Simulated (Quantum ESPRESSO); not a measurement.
# Bands by layer and vacuum level of monolayer P, strain -2 %, part 2 of 6

Aim: the bands that angle-resolved photoemission would see on monolayer P, strain -2 %, and the vacuum level.

Quantum ESPRESSO 7.5; DFT, PBEsol, plane waves, ultrasoft GBRV pseudopotentials, scalar-relativistic.

So far, gap on the k-mesh (eV): step 2 (the crystal that the slab is cut from) 0.0576.

## Step 3: Relaxation

Levels and vacuum steps follow bond lengths, so the atoms are relaxed first. A dispersion term is on.

The cell differs from the one that the last finished run ended in (a 5.498 → 4.292 Å, b 5.498 → 3.250 Å, c 4.379 → 17.131 Å, γ 144.9 → 90.0°).

relax.in

```
&control
  calculation = 'relax'
  prefix = 'pes'
  outdir = './tmp'
  pseudo_dir = './pp'
  tprnfor = .true.
  nstep = 45
  forc_conv_thr = 0.00117
/
&system
  ibrav = 0
  nat = 4
  ntyp = 1
  ecutwfc = 40.0
  ecutrho = 200.0
  occupations = 'smearing'
  nbnd = 18
  smearing = 'fd'
  degauss = 0.00147
  vdw_corr = 'dft-d3'
  dftd3_version = 4
/
&electrons
  conv_thr = 2.4e-08
  mixing_beta = 0.3
  electron_maxstep = 120
  mixing_mode = 'local-TF'
/
&ions
/
ATOMIC_SPECIES
P 30.9738 p_pbesol_v1.5.uspp.F.UPF
CELL_PARAMETERS angstrom
 4.291714000 0.000000000 0.000000000
 0.000000000 3.250072000 0.000000000
 0.000000000 0.000000000 17.130768160
ATOMIC_POSITIONS crystal
P 0.419320000 0.000000000 0.562191261
P 0.080680000 0.500000000 0.562191261
P 0.919320000 0.500000000 0.437808739
P 0.580680000 0.000000000 0.437808739
K_POINTS automatic
6 6 1 0 0 0
```

On the command line:

```bash
> OMP_NUM_THREADS=1 mpirun -n 4 pw.x -nk 4 -in relax.in > relax.out
```

The program printed:

```text
[banner, memory and clock lines left out]
Program PWSCF v.7.5 starts

          URL

     Message from routine setup:
     using ibrav=0 with symmetry is DISCOURAGED, use correct ibrav instead

     G-vector sticks info

     bravais-lattice index     =            0
     lattice parameter (alat)  =       8.1102  a.u.
     unit-cell volume          =    1612.4906 (a.u.)^3
     number of atoms/cell      =            4
     number of atomic types    =            1
     number of electrons       =        20.00
     number of Kohn-Sham states=           18
     kinetic-energy cutoff     =      40.0000  Ry
     charge density cutoff     =     200.0000  Ry
     scf convergence threshold =      2.4E-08
     mixing beta               =       0.3000
     number of iterations used =            8  local-TF  mixing
     energy convergence thresh.=      1.0E-04
     force convergence thresh. =      1.2E-03
     Exchange-correlation= SLA  PW   PSX  PSC
                           (   1   4  10   8   0   0   0)
     nstep                     =           45

     celldm(1)=   8.110164  celldm(2)=   0.000000  celldm(3)=   0.000000
     celldm(4)=   0.000000  celldm(5)=   0.000000  celldm(6)=   0.000000

     crystal axes: (cart. coord. in units of alat)
               a(1) = (   1.000000   0.000000   0.000000 )
               a(2) = (   0.000000   0.757290   0.000000 )
               a(3) = (   0.000000   0.000000   3.991591 )

     reciprocal axes: (cart. coord. in units 2 pi/alat)
               b(1) = (  1.000000  0.000000  0.000000 )
               b(2) = (  0.000000  1.320498  0.000000 )
               b(3) = (  0.000000  0.000000  0.250527 )

     PseudoPot. # 1 for P  read from file:
     ./pp/p_pbesol_v1.5.uspp.F.UPF
     Pseudo is Ultrasoft + core correction, Zval =  5.0
     Generated by new atomic code, or converted to UPF format
     Using radial grid of  903 points,  6 beta functions with:
                l(1) =   0
                l(2) =   0
                l(3) =   1
                l(4) =   1
                l(5) =   2
                l(6) =   2
     Q(r) pseudized with  8 coefficients,  rinner =    1.300   1.300   1.300
                                                       1.300   1.300

     atomic species   valence    mass     pseudopotential
     P                 5.00    30.97380     P ( 1.00)

      8 Sym. Ops., with inversion, found ( 4 have fractional translation)

   Cartesian axes

     site n.     atom                  positions (alat units)
         1        P      tau(   1) = (   0.4193200   0.0000000   2.2440377  )
         2        P      tau(   2) = (   0.0806800   0.3786450   2.2440377  )
         3        P      tau(   3) = (   0.9193200   0.3786450   1.7475535  )
         4        P      tau(   4) = (   0.5806800   0.0000000   1.7475535  )

     DFT-D3 Dispersion Correction (3-body terms):
       Reference C6 values for interpolation:

         atom   Coordination number   C6
         P          0.000           383.38
         P          0.995           361.25
         P          2.010           351.11
         P          2.986           303.38

       Values used:

         atom   Coordination number  R0_AB[au]  C6      C8
         P          4.077            3.309    303.38  16807.03
         P          4.077            3.309    303.38  16807.03
         P          4.077            3.309    303.38  16807.03
         P          4.077            3.309    303.38  16807.03

         Molecular C6 ( Ry / a.u.^6 ) =      4854.04

     number of k points=    16  Fermi-Dirac smearing, width (Ry)=  0.0015
                       cart. coord. in units 2pi/alat
        k(    1) = (   0.0000000   0.0000000   0.0000000), wk =   0.0555556
        k(    2) = (   0.0000000   0.2200830   0.0000000), wk =   0.1111111
        k(    3) = (   0.0000000   0.4401660   0.0000000), wk =   0.1111111
        k(    4) = (   0.0000000  -0.6602491   0.0000000), wk =   0.0555556
        k(    5) = (   0.1666667   0.0000000   0.0000000), wk =   0.1111111
        k(    6) = (   0.1666667   0.2200830   0.0000000), wk =   0.2222222
        k(    7) = (   0.1666667   0.4401660   0.0000000), wk =   0.2222222
        k(    8) = (   0.1666667  -0.6602491   0.0000000), wk =   0.1111111
        k(    9) = (   0.3333333   0.0000000   0.0000000), wk =   0.1111111
        k(   10) = (   0.3333333   0.2200830   0.0000000), wk =   0.2222222
        k(   11) = (   0.3333333   0.4401660   0.0000000), wk =   0.2222222
        k(   12) = (   0.3333333  -0.6602491   0.0000000), wk =   0.1111111
        k(   13) = (  -0.5000000   0.0000000   0.0000000), wk =   0.0555556
        k(   14) = (  -0.5000000   0.2200830   0.0000000), wk =   0.1111111
        k(   15) = (  -0.5000000   0.4401660   0.0000000), wk =   0.1111111
        k(   16) = (  -0.5000000  -0.6602491   0.0000000), wk =   0.0555556

     Dense  grid:    76995 G-vectors     FFT dimensions: (  40,  30, 150)

     Smooth grid:    55219 G-vectors     FFT dimensions: (  36,  30, 135)

     Initial potential from superposition of free atoms

     starting charge      19.9994, renormalised to      20.0000

     negative rho (up, down):  9.977E-05 0.000E+00
     Starting wfcs are   16 randomized atomic wfcs +    2 random wfcs

     per-process dynamical memory:    62.7 Mb

     Self-consistent Calculation

     iteration #  1     ecut=    40.00 Ry     beta= 0.30
     Davidson diagonalization with overlap
     ethr =  1.00E-02,  avg # of iterations =  5.2

     Threshold (ethr) on eigenvalues was too large:
     Diagonalizing with lowered threshold

     Davidson diagonalization with overlap
     ethr =  3.25E-04,  avg # of iterations =  3.4

     negative rho (up, down):  1.627E-06 0.000E+00

     total energy              =     -61.95918206 Ry
     estimated scf accuracy    <       0.06705673 Ry

     iteration #  2     ecut=    40.00 Ry     beta= 0.30
     Davidson diagonalization with overlap
     ethr =  3.35E-04,  avg # of iterations =  1.1

     total energy              =     -61.94552681 Ry
     estimated scf accuracy    <       0.04282319 Ry

     iteration #  3     ecut=    40.00 Ry     beta= 0.30
     Davidson diagonalization with overlap
     ethr =  2.14E-04,  avg # of iterations =  3.6

     total energy              =     -61.94783146 Ry
     estimated scf accuracy    <       0.00259545 Ry

     iteration #  4     ecut=    40.00 Ry     beta= 0.30
     Davidson diagonalization with overlap
     ethr =  1.30E-05,  avg # of iterations =  5.1

     total energy              =     -61.94738324 Ry
     estimated scf accuracy    <       0.00171259 Ry

[...]
the Fermi energy is    -0.7755 ev

!    total energy              =     -61.94860612 Ry
     estimated scf accuracy    <          1.3E-09 Ry
     smearing contrib. (-TS)   =      -0.00000001 Ry
     internal energy E=F+TS    =     -61.94860611 Ry

     The total energy is F=E-TS. E is the sum of the following terms:
     one-electron contribution =    -299.12981723 Ry
     hartree contribution      =     153.41025170 Ry
     xc contribution           =     -23.50185342 Ry
     ewald contribution        =     107.32587426 Ry
     DFT-D3 Dispersion         =      -0.05306141 Ry

     convergence has been achieved in   8 iterations

[...]
Forces acting on atoms (cartesian axes, Ry/au):

     atom    1 type  1   force =     0.00038504   -0.00000000    0.00083986
     atom    2 type  1   force =    -0.00038504    0.00000000    0.00083986
     atom    3 type  1   force =     0.00038504    0.00000000   -0.00083986
     atom    4 type  1   force =    -0.00038504   -0.00000000   -0.00083986

     Total force =     0.001848     Total SCF correction =     0.000063
     Energy error            =      2.3E-04 Ry
     Gradient error          =      8.4E-04 Ry/Bohr

     number of scf cycles    =   3
     number of bfgs steps    =   2

     energy             old  =     -61.9483734648 Ry
     energy             new  =     -61.9486061223 Ry

     CASE: energy            _new < energy            _old

     new trust radius        =       0.0011724277 bohr
     new conv_thr            =       0.0000000002 Ry

ATOMIC_POSITIONS (crystal)
P                0.4231168613        0.0000000000        0.5620993361
P                0.0768831387        0.5000000000        0.5620993361
P                0.9231168613        0.5000000000        0.4379006639
P                0.5768831387       -0.0000000000        0.4379006639

     XML data file
     NEW-OLD atomic charge density approx. for the potential

     negative rho (up, down):  2.707E-04 0.000E+00

     per-process dynamical memory:    66.5 Mb

     Self-consistent Calculation

     iteration #  1     ecut=    40.00 Ry     beta= 0.30
     Davidson diagonalization with overlap
     ethr =  1.00E-06,  avg # of iterations =  2.0

     Threshold (ethr) on eigenvalues was too large:
     Diagonalizing with lowered threshold

     Davidson diagonalization with overlap
     ethr =  7.62E-10,  avg # of iterations =  7.1

     negative rho (up, down):  2.701E-04 0.000E+00

     total energy              =     -61.94860925 Ry
     estimated scf accuracy    <       0.00000011 Ry

     iteration #  2     ecut=    40.00 Ry     beta= 0.30
     Davidson diagonalization with overlap
     ethr =  5.31E-10,  avg # of iterations =  1.0

     negative rho (up, down):  2.682E-04 0.000E+00

     total energy              =     -61.94860924 Ry
     estimated scf accuracy    <       0.00000006 Ry

     iteration #  3     ecut=    40.00 Ry     beta= 0.30
     Davidson diagonalization with overlap
     ethr =  3.14E-10,  avg # of iterations =  1.9

     negative rho (up, down):  2.682E-04 0.000E+00

     total energy              =     -61.94860924 Ry
     estimated scf accuracy    <          9.1E-10 Ry

     iteration #  4     ecut=    40.00 Ry     beta= 0.30
     Davidson diagonalization with overlap
     ethr =  4.56E-12,  avg # of iterations =  5.5

     negative rho (up, down):  2.683E-04 0.000E+00

     total energy              =     -61.94860925 Ry
     estimated scf accuracy    <          9.2E-10 Ry

     iteration #  5     ecut=    40.00 Ry     beta= 0.30
     Davidson diagonalization with overlap
     ethr =  4.56E-12,  avg # of iterations =  1.0

     negative rho (up, down):  2.688E-04 0.000E+00

     total energy              =     -61.94860925 Ry
     estimated scf accuracy    <          6.5E-10 Ry

     iteration #  6     ecut=    40.00 Ry     beta= 0.30
     Davidson diagonalization with overlap
     ethr =  3.27E-12,  avg # of iterations =  2.0

     negative rho (up, down):  2.705E-04 0.000E+00

     End of self-consistent calculation

[...]
k = 0.0000 0.2201 0.0000 (  6875 PWs)   bands (ev):

[...]
k = 0.0000 0.4402 0.0000 (  6900 PWs)   bands (ev):

[...]
k = 0.0000-0.6602 0.0000 (  6884 PWs)   bands (ev):

[...]
k = 0.1667 0.0000 0.0000 (  6864 PWs)   bands (ev):

[...]
k = 0.1667 0.2201 0.0000 (  6865 PWs)   bands (ev):

[...]
k = 0.1667 0.4402 0.0000 (  6906 PWs)   bands (ev):

[...]
k = 0.1667-0.6602 0.0000 (  6880 PWs)   bands (ev):

[...]
k = 0.3333 0.0000 0.0000 (  6886 PWs)   bands (ev):

[...]
4.1063   4.6880

          k = 0.3333 0.2201 0.0000 (  6886 PWs)   bands (ev):

[...]
4.4882   4.5553

          k = 0.3333 0.4402 0.0000 (  6902 PWs)   bands (ev):

[...]
5.4781   6.0820

          k = 0.3333-0.6602 0.0000 (  6908 PWs)   bands (ev):

[...]
4.9919   4.9919

          k =-0.5000 0.0000 0.0000 (  6920 PWs)   bands (ev):

   -15.1885 -15.1885  -9.9048  -9.9048  -4.3888  -4.3888  -3.5509  -3.5509
    -1.8734  -1.8734   1.1329   1.1329   2.3532   2.3532   2.5366   2.5366
     5.1497   5.1497

          k =-0.5000 0.2201 0.0000 (  6886 PWs)   bands (ev):

   -14.8596 -14.8596  -9.7214  -9.7214  -5.6538  -5.6538  -4.1897  -4.1897
    -1.9843  -1.9843   1.7540   1.7540   2.4150   2.4150   3.8142   3.8142
     5.4266   5.4266

          k =-0.5000 0.4402 0.0000 (  6894 PWs)   bands (ev):

   -13.9336 -13.9336  -9.9406  -9.9406  -7.2249  -7.2249  -4.5359  -4.5359
    -2.8298  -2.8298   1.9336   1.9336   2.7319   2.7319   4.3941   4.3941
     6.2623   6.2623

          k =-0.5000-0.6602 0.0000 (  6912 PWs)   bands (ev):

   -13.0480 -13.0480 -10.9793 -10.9793  -6.2566  -6.2566  -6.2415  -6.2415
    -2.5235  -2.5235   1.2894   1.2894   3.6054   3.6054   4.8497   4.8497
     4.8527   4.8527

     the Fermi energy is    -0.7763 ev

!    total energy              =     -61.94860924 Ry
     estimated scf accuracy    <          1.1E-10 Ry
     smearing contrib. (-TS)   =      -0.00000001 Ry
     internal energy E=F+TS    =     -61.94860923 Ry

     The total energy is F=E-TS. E is the sum of the following terms:
     one-electron contribution =    -299.06267763 Ry
     hartree contribution      =     153.37785985 Ry
     xc contribution           =     -23.50049765 Ry
     ewald contribution        =     107.28976292 Ry
     DFT-D3 Dispersion         =      -0.05305673 Ry

     convergence has been achieved in   6 iterations

     negative rho (up, down):  2.705E-04 0.000E+00

     Forces acting on atoms (cartesian axes, Ry/au):

     atom    1 type  1   force =     0.00005931    0.00000000    0.00058861
     atom    2 type  1   force =    -0.00005931   -0.00000000    0.00058861
     atom    3 type  1   force =     0.00005931   -0.00000000   -0.00058861
     atom    4 type  1   force =    -0.00005931    0.00000000   -0.00058861

     Total force =     0.001183     Total SCF correction =     0.000004
     Energy error            =      3.1E-06 Ry
     Gradient error          =      5.9E-04 Ry/Bohr

     bfgs converged in   4 scf cycles and   3 bfgs steps
     (criteria: energy <  1.0E-04 Ry, force <  1.2E-03 Ry/Bohr)

     End of BFGS Geometry Optimization

     Final energy             =     -61.9486092448 Ry

     File ./tmp/pes.bfgs deleted, as requested
Begin final coordinates

ATOMIC_POSITIONS (crystal)
P                0.4231168613        0.0000000000        0.5620993361
P                0.0768831387        0.5000000000        0.5620993361
P                0.9231168613        0.5000000000        0.4379006639
P                0.5768831387       -0.0000000000        0.4379006639
End final coordinates

     XML data file, charge density, pseudopotentials, collected wavefunctions

                                        0.00s GPU  (     636 calls)
```

The job ended after 33 s (4 MPI ranks of AMD EPYC 9R14 (Zen 4), shared host).

Step by step:

```
step  energy less that of the first step (eV)  largest force (eV/Å)
   1                                   0.0000                0.3946
   2                                  -0.0095                0.1940
   3                                  -0.0127                0.0238
   4                                  -0.0127                0.0152
```

The atoms that moved most (Å):

```
atom      dx     dy      dz  length
  P3   0.016  0.000   0.002   0.016
  P4  -0.016  0.000   0.002   0.016
  P2  -0.016  0.000  -0.002   0.016
  P1   0.016  0.000  -0.002   0.016
```

The relaxed structure:

```cif
data_structure
_symmetry_space_group_name_H-M 'P 1'
_symmetry_Int_Tables_number 1
_cell_length_a 4.2917
_cell_length_b 3.2501
_cell_length_c 17.1308
_cell_angle_alpha 90.000
_cell_angle_beta 90.000
_cell_angle_gamma 90.000
_cell_volume 238.95
loop_
_atom_site_label
_atom_site_type_symbol
_atom_site_fract_x
_atom_site_fract_y
_atom_site_fract_z
_atom_site_occupancy
P1 P 0.42312 0.00000 0.56210 1
P2 P 0.07688 0.50000 0.56210 1
P3 P 0.92312 0.50000 0.43790 1
P4 P 0.57688 0.00000 0.43790 1
```

A gap read on the k-mesh alone can miss the band edges.

This step gave:

```
free energy       : -842.8538 eV
Fermi energy      : -0.7763 eV
gap on the k-mesh : 0.4758 eV
```

The relaxation ends 3.2 meV an atom lower, with a largest force of 0.015 eV/Å.

(Part 2 of 6 ends here.)

[Logs are printed without paths, hosts, clocks, repeated set-up lines and the standing remarks that a program may print on its own settings, such as how far it seeks lower states.]

[Hosts, paths, dates, database ids (printed as entryN), source tags and the programs' standing remarks are cut or masked in the printed files.]

[Maps of the electrostatic potential energy from the unnamed code leave out the sawtooth potential of an applied field or a dipole correction, so their vacuum need not be flat; work functions include it.]
